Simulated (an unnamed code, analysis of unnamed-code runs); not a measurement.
# The substitutional impurity vanadium_Li in LiCl (Fm-3m) at charge +2, part 2 of 2

How does the lattice of LiCl (Fm-3m) respond to vanadium_Li at charge +2, and which states lie at the filling edge? The model is a cell of 64 host atoms with 1 Li taken out and 1 V put in.

unnamed code; plane-wave PAW DFT, LDA+U (4 eV); relaxation and single points of a defect supercell at fixed charge in a uniform background.

So far: The starting structure; Relaxation, LDA+U (4 eV).

## (3) Single point on the relaxed structure

Level of this step: plane-wave PAW DFT, LDA+U; single point of a charged defect supercell on the structure relaxed with LDA+U (unnamed code).

This run also reports how far each state near the gap is spread, and the spin density at the nuclei.

Input file qp2_M2.point/input.yaml:

```yaml
crystal:
  checkpoint: "../qp2_M2.relax_smeared.run"
  host: checkpoint
total_charge: 2
basis:
  ecutwfc: 420
  xc_grid: 2
hamiltonian:
  xc: lda
  hubbard: { sites: [{ species: V, l: d, u_eff: 4.0 }] }
kpoints:
  mp_grid: { grid: [1, 1, 1] }
magnetization:
  spin_polarized: true
  initial_magnetization: 2
  spin_locking: { lock_magnetization: hard }
scf:
  occupations: { method: fermi_dirac, width: 0.01 }
  max_iter: 80
output:
  forces: true
  eigenvalues: true
  charged_corrections:
    epsilon: 3.15
    static_epsilon: 9.36
    defect_position: [0.5, 0.5, 0.5]
  eigenstates: { localisation: true }
  populations: true
  efg: {}
  band_densities: [{ bands: [v1, v1] }, { bands: [c1, c1] }]
  write_density: true
  write_potential: true
  volumetric_format: npy
  elf: true
checkpoint:
  write: "../qp2_M2.point.run"
  compress: false
  write_wavefunctions: false
  write_every: 100000
```

Command:

```sh
$ dft run input.yaml --threads 4 --pin off --max-ram 7536MiB --backend cpu --events-out ev --progress --plain --runs-dir out
```

Numbers of over 12 decimals in the logs are rounded to 6 here.

What it wrote:

```text
[...]
crystal.checkpoint: the structure is that of <dir>, a `relax` run, at its step 8: its result, under lda at a charge of 2 e; 64 atoms read, 1 with a starting moment; no density is read with it (checkpoint.read); crystal.structure_sha256 for this input is
[...]
Crystal: 64 atoms, lattice volume = 978.845 Å³
Basis set: ecut = 420 eV, 19213 PW (Γ), exchange–correlation on 144×144×144 points (8 copies of the dense FFT grid, shifted against one another)
Bands: 229, of which v1, the nominal top of the filled ones, is band 164 counted from 1 (163 counted from 0)
Symmetry: 1 space group operations
[...]
k-points: 1
[...]
Starting moments: Σ|m| = 2 μB on 1 of 64 sites
[...]
SCF iter   1: F=—  HF=-42664.933408 eV  |F-HF|=—  |Δ(HF+E_count)|=         —  Δρ=8.34e-2 (↑6.18e-2 ↓8.34e-2)  dr2=3.51e2  dr2_m=1.18e0  M=2.000 μB ∫|m|=2.342 μB  β_m=0.30  ethr=3.10e-3  ⟨swp⟩=6.0  Hψ=1883  notcnv=0  defer=83
[...]
spin=Collinear: Resta preconditioning applied to the charge; magnetization (m = ρ↑ − ρ↓) channel mixes plain (no charge-response kernel on spin).
SCF iter   2: F=—  HF=-42665.934937 eV  |F-HF|=—  |Δ(HF+E_count)|=    1.00e0  Δρ=5.48e-2 (↑5.48e-2 ↓2.91e-2)  dr2=1.24e2  dr2_m=1.66e0  M=2.000 μB ∫|m|=2.075 μB  β_m=0.25  ethr=3.10e-3  ⟨swp⟩=5.0  Hψ=1434  notcnv=0  defer=113
[...]
SCF iter  52: F=-42646.480936 eV  HF=-42646.480936 eV  |F-HF|=1.24e-8  |Δ(HF+E_count)|=   9.01e-7  Δρ=1.92e-6 (↑1.92e-6 ↓5.24e-7)  dr2=4.52e-8  dr2_m=6.68e-9  M=2.000 μB ∫|m|=2.348 μB  ethr=3.05e-11  ⟨swp⟩=31.0  Hψ=5486  notcnv=0
SCF 1 converged in 52 iterations: F = -42646.480936 eV  dr2 = 4.52e-8
[...]
Starting moments: Σ|m| = 2 μB on 1 of 64 sites; this step starts from the density that it was given
[...]
SCF iter   5: F=-42646.480936 eV  HF=-42646.480936 eV  |F-HF|=6.48e-10  |Δ(HF+E_count)|=  1.67e-10  Δρ=1.75e-7 (↑1.75e-7 ↓1.61e-7)  dr2=1.16e-9  dr2_m=6.93e-11  M=2.000 μB ∫|m|=2.348 μB  ethr=2.60e-11  ⟨swp⟩=1.0  Hψ=1090  notcnv=0
an SCF along what the orbitals of the run's state read of its open shells (or to have them read: on a GPU, or by another smearing), with the run's symmetry operations kept, reached no lower state that the run goes on to. This is no proof of a minimum
SCF converged after 52 iterations
Stability checked in part: among states of this total moment the steps that led to this state did not find it unstable. No probe was made; neither looks for a lower state of another moment (fixed_total_moment; see scf.lower_state_search)
Magnetization: 2.0000 μB (165.0000 up, 163.0000 down)
Absolute magnetization: 2.3444 μB (∫|ρ↑−ρ↓|, with the PAW one-centre terms)
[...]
Per-site moments (μB) at R_I (Å): [(-4.082680306771821e-6, 1.030967), (-2.490337439809262e-6, 1.013684), (-2.5672180326711202e-6, 1.013759), [... 61 left out ...]
Free energy (F): -42646.480936 eV
[...]
Internal energy: -42646.480936 eV  (E = F + TS)
E sigma→0 (E₀):  -42646.480936 eV
Fermi energy:    3.593367 (↑ 3.589977, ↓ 4.197428) eV
[...]
--- Forces (eV/Å), atoms counted from 1 ---
  atom   1  Li    -0.00012275    -0.00050768    -0.00093214
  atom   2  Li    -0.00031450    -0.00021690    -0.00003981
  [... 28 atoms left out ...]
  atom  31  Cl     0.00126197    -0.00382324    -0.00074615
  [... 2 atoms left out ...]
  atom  34  Li     0.00154113    -0.00010392    -0.00065345
  [... 9 atoms left out ...]
  atom  44  Li     0.00284603    -0.00129361    -0.00010170
  [... 1 atom left out ...]
  atom  46  Cl    -0.00475961    -0.00026845    -0.00095711
  [... 4 atoms left out ...]
  atom  51  Li     0.00105394    -0.00076837    -0.00162074
  [... 1 atom left out ...]
  atom  53  Cl    -0.00105237    -0.00058005     0.00309019
  [... 3 atoms left out ...]
  atom  57  V      0.00231703     0.00649443    -0.00140227
  [... 3 atoms left out ...]
  atom  61  Cl     0.00013965    -0.00064268    -0.00085948
  atom  62  Cl     0.00135104    -0.00000322     0.00092649
  atom  63  Cl    -0.00118532     0.00171386     0.00090659
  [... 1 atom left out ...]
  max |Σ_I F_I| component: 6.62e-7 eV/Å
--- PAW observables at the nuclei: V_zz in 10²¹ V/m², potentials from the cell's mean, atoms counted from 1 ---
  [... 60 lines on atoms farther from the defect left out ...]
  atom  31  Cl V_zz =    +9.295945   η = 0.1826   by run symmetry: allowed
            electrostatic potential = -1773.321021 V   contact ρ = 23904.470675 e/Å³   contact ρ_s (e/Å³): all electrons -0.073754, valence -0.081837
  [... 4 lines on atoms farther from the defect left out ...]
  atom  34  Li V_zz =    -0.045929   η = 0.5302   by run symmetry: allowed
[...]
atom  44  Li V_zz =    -0.046310   η = 0.4902   by run symmetry: allowed
[...]
atom  46  Cl V_zz =    +9.297072   η = 0.1825   by run symmetry: allowed
[...]
atom  51  Li V_zz =    -0.046303   η = 0.4961   by run symmetry: allowed
[...]
atom  53  Cl V_zz =    +9.298731   η = 0.1837   by run symmetry: allowed
[...]
atom  57  V  V_zz =    +9.045967   η = 0.0082   by run symmetry: allowed
[...]
atom  61  Cl V_zz =    +9.300960   η = 0.1838   by run symmetry: allowed
[...]
atom  62  Cl V_zz =    +9.298359   η = 0.1814   by run symmetry: allowed
[...]
atom  63  Cl V_zz =    +9.301567   η = 0.1824   by run symmetry: allowed
[...]
--- Charged-cell corrections in eV (Makov–Payne, q = +2.000 e, ε = 3.150 of the electrons, 9.360 with the ions) ---
[...]
E_corr1          = +2.612592  (monopole, q²α_M/2εL)
  F Makov-Payne    = n/a  (the rows are of the electrons' constant alone; dft place-levels tells what screens the charge)
[...]
--- Band table (eV) ---
[...]
Occupation matrices written to <dir>
--- Löwdin populations: 64 sites ---
  site symbol       q [e]    m [muB]
     0     Li      2.3307     0.0000
     1     Li      2.3327     0.0000
  [... 28 atoms left out ...]
    30     Cl      7.4222    -0.0169
  [... 2 atoms left out ...]
    33     Li      2.3363     0.0009
  [... 9 atoms left out ...]
    43     Li      2.3360     0.0009
  [... 1 atom left out ...]
    45     Cl      7.4222    -0.0168
  [... 4 atoms left out ...]
    50     Li      2.3360     0.0009
  [... 1 atom left out ...]
    52     Cl      7.4223    -0.0170
  [... 3 atoms left out ...]
    56      V     11.8602     2.0847
  [... 3 atoms left out ...]
    60     Cl      7.4221    -0.0170
    61     Cl      7.4223    -0.0169
    62     Cl      7.4222    -0.0170
  [... 1 atom left out ...]
  spilling = 0.006412 (of n_electrons = 328.000000)
--- Band densities, each state counted as filled ---
  window                                       electrons  max residual (eV)  cut levels
  bands: [v1, v1]                    1.000000 + 1.000000             2.7e-4           1
  bands: [c1, c1]                    1.000000 + 1.000000             2.3e-4           2
```

The job ended after 1.7 min (4 threads of Arm Neoverse V2, shared host; peak memory 1.6 GiB; 6.6 min of CPU time).

In the SCF lines HF is the Harris–Foulkes energy and dr2 the Hartree energy of the density residual, in eV; the loop may stop once dr2 is under the threshold and the program's other checks hold. Hψ counts applications of the Hamiltonian.

States next to the filling edge at the first k-point, on the run's own zero (eigenstates.tsv). The participation number counts the atoms that a state is spread over, of 64; bands count from 0.

| spin | band | energy (eV) | occupation | participation | largest share on | share |
| --- | --- | --- | --- | --- | --- | --- |
| down | 157 | 2.442 | 1.00 | 16.0 | Cl6 | 0.10 |
| down | 158 | 2.442 | 1.00 | 15.9 | Cl5 | 0.10 |
| down | 159 | 2.443 | 1.00 | 19.6 | Cl7 | 0.08 |
| down | 160 | 2.636 | 1.00 | 33.9 | Cl13 | 0.04 |
| down | 161 | 2.638 | 1.00 | 33.5 | Cl7 | 0.04 |
| down | 162 | 2.639 | 1.00 | 33.5 | Cl5 | 0.04 |
| down | 163 | 5.746 | 0.00 | 1.4 | V57 | 0.84 |
| down | 164 | 6.618 | 0.00 | 1.5 | V57 | 0.80 |
| down | 165 | 6.619 | 0.00 | 1.5 | V57 | 0.80 |
| down | 166 | 6.936 | 0.00 | 1.8 | V57 | 0.74 |
| down | 167 | 6.938 | 0.00 | 1.8 | V57 | 0.74 |
| up | 159 | 2.443 | 1.00 | 19.6 | Cl7 | 0.08 |
| up | 160 | 2.527 | 1.00 | 19.6 | V57 | 0.10 |
| up | 161 | 2.527 | 1.00 | 19.6 | V57 | 0.10 |
| up | 162 | 2.637 | 1.00 | 33.9 | Cl13 | 0.04 |
| up | 163 | 2.638 | 1.00 | 33.5 | Cl7 | 0.04 |
| up | 164 | 2.639 | 1.00 | 33.5 | Cl5 | 0.04 |
| up | 165 | 4.531 | 0.00 | 1.4 | V57 | 0.83 |
| up | 166 | 5.670 | 0.00 | 2.1 | V57 | 0.67 |
| up | 167 | 5.672 | 0.00 | 2.1 | V57 | 0.67 |
| up | 168 | 9.104 | 0.00 | 60.3 | Li25 | 0.03 |
| up | 169 | 9.113 | 0.00 | 58.3 | Li49 | 0.03 |

Under LDA+U (4 eV) at the zone centre alone, the highest filled state is spin up, spread over 34 of 64 atoms, and the lowest empty one, 1.89 eV above it, is spin up, spread over 1 of 64 atoms.

Valence electrons by atom (Löwdin), nearest atoms first, with the excess over far atoms of the same element, which can also hold differences between inequivalent host sites (the log counts sites from 0):

| atom | distance from the centre (Å) | electrons | excess |
| --- | --- | --- | --- |
| V57 | 0.01 | 11.860 | - |
| Cl46 | 2.36 | 7.422 | -0.161 |
| Cl53 | 2.36 | 7.422 | -0.161 |
| Cl31 | 2.36 | 7.422 | -0.161 |
| Cl63 | 2.36 | 7.422 | -0.161 |
| Cl61 | 2.37 | 7.422 | -0.161 |
| Cl62 | 2.37 | 7.422 | -0.161 |
| Li34 | 3.65 | 2.336 | 0.004 |

The largest moments in the atoms' spheres: V57 1.76, Cl53 -0.01, Cl61 -0.01, Cl63 -0.01, Cl62 -0.01, Cl31 -0.01 μB.

Isotropic hyperfine couplings from the contact spin densities (Fermi contact term with core polarisation, no dipolar part), the largest:

| atom | isotope | distance from the centre (Å) | contact spin density (e/Å³) | A (MHz) |
| --- | --- | --- | --- | --- |
| V57 | 51V | 0.01 | -1.37 | -119.4 |
| Cl46 | 35Cl | 2.36 | -0.0740 | -2.4 |
| Cl31 | 35Cl | 2.36 | -0.0738 | -2.4 |
| Cl62 | 35Cl | 2.37 | -0.0737 | -2.4 |
| Cl63 | 35Cl | 2.36 | -0.0737 | -2.4 |
| Cl53 | 35Cl | 2.36 | -0.0736 | -2.4 |
| Cl61 | 35Cl | 2.37 | -0.0736 | -2.4 |
| Li28 | 7Li | 3.66 | 0.00195 | 0.2 |
| Li44 | 7Li | 3.65 | 0.00194 | 0.2 |
| Li42 | 7Li | 3.66 | 0.00192 | 0.2 |

Spin density in the ac plane at fractional y = 0.500, through the centre, with atoms of Li and Cl and V within 0.45 Å of it.

Values in e/Å³, 13 rows by 16 columns, each cell a mean:
```
0.0 0.0 0.0 0.0 0.0 0.0 0.0 0.0 0.0 0.0 0.0 0.0 0.0 0.0 0.0 0.0
0.0 0.0 0.0 0.0 0.0 0.0 0.0 0.0 0.0 0.0 0.0 0.0 0.0 0.0 0.0 0.0
0.0 0.0 0.0 0.0 0.0 0.0 0.0 0.0 0.0 0.0 0.0 0.0 0.0 0.0 0.0 0.0
0.0 0.0 0.0 0.0 0.0 0.0 0.0 0.0 0.0 0.0 0.0 0.0 0.0 0.0 0.0 0.0
0.0 0.0 0.0 0.0 0.0 0.0 0.0 0.0 0.0 0.0 0.0 0.0 0.0 0.0 0.0 0.0
0.0 0.0 0.0 0.0 0.0 0.0 0.0 0.3 0.4 0.1 0.0 0.0 0.0 0.0 0.0 0.0
0.0 0.0 0.0 0.0 0.0 0.0 0.0 0.9 1.5 0.1 0.0 0.0 0.0 0.0 0.0 0.0
0.0 0.0 0.0 0.0 0.0 0.0 0.0 0.1 0.1 0.1 0.0 0.0 0.0 0.0 0.0 0.0
0.0 0.0 0.0 0.0 0.0 0.0 0.0 0.0 0.0 0.0 0.0 0.0 0.0 0.0 0.0 0.0
0.0 0.0 0.0 0.0 0.0 0.0 0.0 0.0 0.0 0.0 0.0 0.0 0.0 0.0 0.0 0.0
0.0 0.0 0.0 0.0 0.0 0.0 0.0 0.0 0.0 0.0 0.0 0.0 0.0 0.0 0.0 0.0
0.0 0.0 0.0 0.0 0.0 0.0 0.0 0.0 0.0 0.0 0.0 0.0 0.0 0.0 0.0 0.0
0.0 0.0 0.0 0.0 0.0 0.0 0.0 0.0 0.0 0.0 0.0 0.0 0.0 0.0 0.0 0.0
```
Columns run along a (9.9 Å), rows up along c (9.9 Å). Atoms in or near the plane, at fractional coordinates: Li at (0.00, 0.00), Li at (0.24, 0.24), Cl at (0.00, 0.25), Cl at (0.25, 0.00), Li at (0.00, 0.50), Li at (0.24, 0.76), Cl at (0.00, 0.75), Cl at (0.26, 0.50), Li at (0.50, 0.00), Li at (0.76, 0.24), Cl at (0.50, 0.26), Cl at (0.75, 0.00), V at (0.50, 0.50), Li at (0.76, 0.76) and more.

Valence density in the ac plane at fractional y = 0.500, through the centre, with atoms of Li and Cl and V within 0.45 Å of it. It is the smooth field of the valence electrons, not physical close to the nuclei.

Ten steps, logarithmic in the rise over the least value, from '0' (0 e/Å³) to '9' (14 e/Å³), each cell a mean:
```
7401245454201674013554541016
1000134443100010002344421000
1000012221000000000122210001
3210001100001222100001000123
5431025520023454310046401245
3542048840135535420168711354
4542025520135435420046401355
5431000000024554310000000234
2210001110012333100011000012
0000023332111332111233210000
4200135554224776323455421003
8500245245336998524533531027
7400245454326897424545531016
1000124443213554212444320000
1100012221011232101122100001
4320000000013444210000000123
5531003200124555420013201245
2542037730135425420057611354
4542037730124555320057611345
4421003300012343200013200134
2110001110000111000011100012
0000123332000000001233310000
4200245553200342012455531003
8501354254212785113543542027
```
Columns run along a (9.9 Å), rows up along c (9.9 Å). Atoms in or near the plane, at fractional coordinates: Li at (0.00, 0.00), Li at (0.24, 0.24), Cl at (0.00, 0.25), Cl at (0.25, 0.00), Li at (0.00, 0.50), Li at (0.24, 0.76), Cl at (0.00, 0.75), Cl at (0.26, 0.50), Li at (0.50, 0.00), Li at (0.76, 0.24), Cl at (0.50, 0.26), Cl at (0.75, 0.00), V at (0.50, 0.50), Li at (0.76, 0.76) and more.

ELF in the ac plane at fractional y = 0.500, through the centre, with atoms of Li and Cl and V within 0.45 Å of it. It is the smooth field of the valence electrons, not physical close to the nuclei.

Values in units of 1e-1, 13 rows by 16 columns, each cell a mean:
```
4.3 0.9 6.7 8.2 7.5 8.2 3.2 2.8 4.4 1.4 7.5 8.0 7.7 7.9 2.3 2.8
5.5 2.9 1.8 4.7 5.4 3.4 1.4 3.8 4.3 2.0 2.3 5.2 5.1 2.8 1.9 5.0
7.6 8.0 2.3 4.5 4.7 1.0 6.6 8.2 7.9 7.7 2.4 2.7 6.0 1.3 6.9 8.1
6.3 8.4 3.0 4.4 4.6 1.5 7.7 7.2 5.8 8.3 3.4 2.6 5.9 1.6 7.6 7.5
7.7 5.2 1.3 3.1 4.0 2.0 3.3 6.5 6.8 4.6 1.6 3.6 3.7 1.4 3.7 7.4
2.7 0.6 4.6 8.3 8.2 7.3 2.0 3.4 4.6 2.1 5.9 8.1 8.4 6.4 1.1 1.8
8.5 1.0 6.6 7.8 5.1 8.1 3.2 6.8 7.3 3.0 7.4 6.0 6.6 7.9 1.9 5.9
2.5 1.2 3.2 7.8 8.3 6.1 1.8 3.1 3.2 1.4 4.6 8.0 8.3 5.0 1.0 2.2
8.3 6.7 1.7 1.5 2.1 1.2 4.8 7.8 7.8 6.3 1.7 1.7 2.0 0.9 5.2 8.2
5.7 8.5 3.1 6.3 6.5 1.6 7.9 7.2 5.6 8.5 3.6 3.9 8.2 1.9 7.8 7.1
8.3 7.2 1.7 2.7 2.9 0.8 5.1 8.0 8.1 6.6 1.6 1.7 3.7 0.9 5.7 8.3
3.3 1.6 3.1 6.8 7.4 5.2 1.3 1.9 2.3 1.1 3.8 7.1 7.2 4.5 1.3 2.9
6.8 1.2 7.4 7.7 6.2 8.4 3.6 4.5 6.8 1.7 8.0 7.2 6.6 8.3 2.8 4.5
```
Columns run along a (9.9 Å), rows up along c (9.9 Å). Atoms in or near the plane, at fractional coordinates: Li at (0.00, 0.00), Li at (0.24, 0.24), Cl at (0.00, 0.25), Cl at (0.25, 0.00), Li at (0.00, 0.50), Li at (0.24, 0.76), Cl at (0.00, 0.75), Cl at (0.26, 0.50), Li at (0.50, 0.00), Li at (0.76, 0.24), Cl at (0.50, 0.26), Cl at (0.75, 0.00), V at (0.50, 0.50), Li at (0.76, 0.76) and more.

From the caveats of place-levels on the LDA+U (4 eV) run of this state at the zone centre alone, each cut to its opening words:

- charge +2 (2 μB): its only k-point is the zone centre, where a defect's energies can be off by tenths of an eV or more
- charge +2 (2 μB): flagged: stability check not made

## (4) Results

| Item | Value |
| --- | --- |
| charge | +2 |
| total moment | 2.00 μB, locked in the input |
| energy gained in the first finished relaxation of this state as set up | 1.44 eV, from the randomly displaced start |
| largest displacement from the ideal sites | 0.15 Å |
| neighbours of V57 | Cl 2.36, Cl 2.36, Cl 2.36, Cl 2.36, Cl 2.36, Cl 2.36 Å |
| move of V57 off its site | 0.00 Å |
| highest filled state at the first k-point | spin up, spread over 34 of 64 atoms |
| lowest empty state at the first k-point | 1.89 eV above it, spin up, spread over 1 of 64 atoms |
| largest moment in an atom's sphere | 1.76 μB on V57 |
| largest contact hyperfine coupling | -119 MHz (51V, V57) |

**Reading.** At charge +2 the cell relaxes by 1.44 eV from its start (a figure that depends in part on that start) in its first finished relaxation; after the last one (LDA+U (4 eV)) atoms stand up to 0.15 Å from the ideal sites; at the first k-point the highest filled state is spread over 34 of 64 atoms and the lowest empty one lies 1.89 eV above it. place-levels (LDA+U) holds charge +2 at 2 μB (lowest) and 0 μB (0.52 eV over the lowest). The energy fell by 1.441 eV from the randomly displaced start; against the sites as typed, Li12 ends farthest off, by 0.15 Å, once the mean shift is taken out. Against a neutral run at the same places, place-levels reads the difference in charge as narrow (1.08 Å where it is widest against the cell, wide from 1.72 Å); the carrier so read can be that of either run. Limits: sampling at the zone centre alone can move energies of charged and open-shell states by tenths of an eV or more in cells of this size; the impurity's levels and spin depend on the U chosen (V d 4.0 eV).

[Logs are printed without paths, hosts, clocks, repeated set-up lines and the standing remarks that a program may print on its own settings, such as how far it seeks lower states.]

[Hosts, paths, dates, database ids (printed as entryN), source tags and the programs' standing remarks are cut or masked in the printed files.]

[A defect's name tells the site on which it was built; relaxed atoms can leave that site.]

[For some hosts the program warned that the k-mesh of the response run may be too coarse for force constants and the static dielectric constant; such warnings are not shown here.]
